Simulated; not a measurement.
# Mn3ZnC: parallel and opposed starts, part 2 of 2

Wanted: the moments of Mn3ZnC and the energy of each order that was tried.

Plane-wave spin-polarised DFT; first run at PBEsol; each input names its own settings.

So far, largest site moment (μB): step 2 (run 1 (ferro +++)) 2.02; step 3 (start 2: ferri ++−) 2.07; step 4 (run 3 (antiferro q=(0,0,1/2) +−+−−+)) 2.03.

## Step 5: Start 4: antiferro q=(0,0,1/2) +−+−+−

Level of this step: PBEsol; plane-wave spin-polarised DFT, collinear, PAW, self-consistent single point; PAW set soft_1.

A self-consistent run from these starting moments shows which magnetic state they lead to.

The cell is doubled to 10 atoms to hold this order.

input.yaml reads:

```yaml
crystal:
  lattice:
    - [3.875537, 0.0, 0.0]
    - [0.0, 3.875537, 0.0]
    - [0.0, 0.0, 7.751074]
  atoms:
    - { symbol: Mn, position: [0.0, 0.5, 0.25], spin: 3.5 }
    - { symbol: Mn, position: [0.0, 0.5, 0.75], spin: -3.5 }
    - { symbol: Mn, position: [0.5, 0.5, 0.0], spin: 3.5 }
    - { symbol: Mn, position: [0.5, 0.5, 0.5], spin: -3.5 }
    - { symbol: Mn, position: [0.5, 0.0, 0.25], spin: 3.5 }
    - { symbol: Mn, position: [0.5, 0.0, 0.75], spin: -3.5 }
    - { symbol: Zn, position: [0.0, 0.0, 0.0] }
    - { symbol: Zn, position: [0.0, 0.0, 0.5] }
    - { symbol: C, position: [0.5, 0.5, 0.25] }
    - { symbol: C, position: [0.5, 0.5, 0.75] }
magnetization:
  spin_polarized: true
kpoints:
  mp_grid: { grid: [10, 10, 5] }
hamiltonian:
  xc: pbesol
  pseudopotentials: { kind: paw, paw: { folder: soft_1 }, xc_functional: pbe }
scf:
  occupations: { method: fermi_dirac, width: 0.1 }
  lower_state_search: "off"
checkpoint:
  write: ground.run
  compress: false
  write_wavefunctions: false
  write_every: 100000
```

Launch:

```console
> dft run input.yaml --threads 4 --pin off --max-ram 8192MiB --backend cpu --events-out ev --progress --plain --runs-dir out
```

Numbers of over 12 decimals in the logs are rounded to 6 here.

Output:

```text
[...]
Crystal: 10 atoms, lattice volume = 116.419 Å³
Basis set: ecut = 420 eV, 2281 PW (Γ)
Bands: 86, of which v1, the nominal top of the filled ones, is band 61 counted from 1 (60 counted from 0)
Symmetry: 8 space group operations
[...]
k-points: 63 of 500 (time reversal used)
[...]
Starting moments: Σ|m| = 21 μB on 6 of 10 sites
[...]
Free energy (F): -30267.738653 eV
[...]
Internal energy: -30267.401419 eV  (E = F + TS)
E sigma→0 (E₀):  -30267.570036 eV
Entropy (-TS):   -0.337234 eV (-33.723 meV/atom)
Fermi energy:    14.868651 eV
[...]
[key lines of the parts left out:]
SCF converged after 19 iterations
Magnetization: 0.0000 μB (61.0000 up, 61.0000 down)
```

Elapsed: 31 s, on 4 threads of Arm Neoverse V1, shared host; peak memory 0.98 GiB.

The run ends antiferromagnetic, with moments up to 1.83 μB, 24.5 meV an atom above the first run in free energy.

## Step 6: Run 5 (antiferro q=(0,1/2,1/2) +−+−+−)

The density is converged from the given moments; the state reached depends on that start.

This order needs a doubled cell of 10 atoms.

This run holds the same structure in another cell (b 3.876 → 7.751 Å, c 7.751 → 5.481 Å, α 90.0 → 45.0°).

input.yaml, the sections that differ from step 5:

```yaml
crystal:
  lattice:
    - [3.875537, 0.0, 0.0]
    - [0.0, 7.751074, 0.0]
    - [0.0, 3.875537, 3.875537]
  atoms:
    - { symbol: Mn, position: [0.0, 0.0, 0.5], spin: 3.5 }
    - { symbol: Mn, position: [0.0, 0.5, 0.5], spin: -3.5 }
    - { symbol: Mn, position: [0.5, 0.25, 0.0], spin: 3.5 }
    - { symbol: Mn, position: [0.5, 0.75, 0.0], spin: -3.5 }
    - { symbol: Mn, position: [0.5, 0.75, 0.5], spin: 3.5 }
    - { symbol: Mn, position: [0.5, 0.25, 0.5], spin: -3.5 }
    - { symbol: Zn, position: [0.0, 0.0, 0.0] }
    - { symbol: Zn, position: [0.0, 0.5, 0.0] }
    - { symbol: C, position: [0.5, 0.0, 0.5] }
    - { symbol: C, position: [0.5, 0.5, 0.5] }
kpoints:
  mp_grid: { grid: [10, 5, 10] }
# magnetization, hamiltonian, scf, checkpoint: as in step 5
```

Output:

```text
[...]
Crystal: 10 atoms, lattice volume = 116.419 Å³
Basis set: ecut = 420 eV, 2273 PW (Γ)
Bands: 86, of which v1, the nominal top of the filled ones, is band 61 counted from 1 (60 counted from 0)
Symmetry: 4 space group operations
[...]
k-points: 108 of 500 (time reversal used)
[...]
Starting moments: Σ|m| = 21 μB on 6 of 10 sites
[...]
Free energy (F): -30267.764989 eV
[...]
Internal energy: -30267.465030 eV  (E = F + TS)
E sigma→0 (E₀):  -30267.615010 eV
Entropy (-TS):   -0.299959 eV (-29.996 meV/atom)
Fermi energy:    14.869777 eV
[...]
[key lines of the parts left out:]
SCF converged after 17 iterations
Magnetization: 0.0000 μB (61.0000 up, 61.0000 down)
```

The job ended after 58 s (4 threads; peak memory 1.4 GiB; 3.8 min of CPU time).

The run ends antiferromagnetic, with moments up to 2.16 μB, 21.9 meV an atom above the first run in free energy.

## Step 7: The states side by side

Lowest of the starts tried; no proof of the ground state. Ranking, by row:

```csv
typed order,final state,order kept,energy over the lowest (meV an atom),energy (meV a magnetic atom),largest moment (μB),net moment (μB a cell),atoms
ferro +++,ferromagnetic,yes,0,0,2.018,6.735,5
"antiferro q=(0,1/2,1/2) +-+-+-",antiferromagnetic,yes,21.88,36.47,2.161,0,10
"antiferro q=(0,0,1/2) +-+--+",antiferromagnetic,yes,22.5,37.51,2.028,0,10
"antiferro q=(0,0,1/2) +-+-+-",antiferromagnetic,yes,24.51,40.86,1.827,0,10
ferri ++-,ferrimagnetic,yes,36.2,60.33,2.069,0.993,5
```

## Step 8: Against a Heisenberg model

Couplings from a run on the lowest state (constrained moments), the nearest shells, then any above a tenth of the largest J:

```csv
pair,distance (Å),mean J (meV),range within the shell (meV)
Mn–Mn,2.74,-5.81,0
Mn–Mn,3.88,-8.84,6.2
Mn–Mn,4.75,4.13,0
Mn–Mn,5.48,2.05,5.4
Mn–Mn,6.13,0.991,0
Mn–Mn,6.71,-0.0357,0
Mn–Mn,7.25,-0.198,0
Mn–Mn,7.75,0.271,1.3
```

With E = −Σ J e·e over ordered pairs, summed pair by pair out to 8.22 Å, the orders cost (meV a magnetic atom):

```csv
typed order,self-consistent,from the couplings
ferro +++,0.0,0.0
"antiferro q=(0,1/2,1/2) +-+-+-",36.5,-10.9
"antiferro q=(0,0,1/2) +-+--+",37.5,-6.8
"antiferro q=(0,0,1/2) +-+-+-",40.9,54.7
ferri ++-,60.3,36.2
```

## Step 9: Outcome

| Quantity | Value |
| --- | --- |
| lowest state found | ferromagnetic (typed ferro +++) |
| largest site moment in that state | 2.02 μB |
| net moment a cell in that state | 6.74 μB |
| next state | antiferromagnetic, 36.5 meV a magnetic atom higher |

**Reading.** Of the runs that finished, the ferromagnetic state from the start «ferro +++» lies lowest, with moments up to 2.02 μB, 36 meV a magnetic atom below the next, an antiferromagnetic state. A coupling run on the lowest state with moments reads a negative rotation (-253 meV a cell at q = (-0.50, -0.50, -0.50) of its cell, a point of a coarse mesh), so another order, collinear or not, may lie lower; for orders in the ranking the self-consistent energies outweigh this reading. The couplings rank the orders otherwise than the self-consistent runs; why was not tested.

**Limits.** Only free energies at a smearing of 0.1 eV are compared; with states at the Fermi level the differences shift at zero width. Only 5 distinct end states were reached, which is no proof of the ground state: further patterns and wavevectors are not in the ranking. The cell is a computed entry of a database, at its computed volume; whether it is the phase that this substance takes at low temperature was not checked, so the results belong to this structure alone. The program's own search for lower states was off in the run that this rests on.

[Logs and program files are shortened in this print: banners, set-up blocks, solver, clock and traceback lines can be left out without a mark of their own.]

[Logs are printed without paths, hosts, clocks, repeated set-up lines and the standing remarks that a program may print on its own settings, such as how far it seeks lower states.]

[Hosts, paths, dates, database ids (printed as entryN), source tags and the programs' standing remarks are cut or masked in the printed files.]

[Where a cell is said to come from a database of computed structures, the database is the Materials Project.]
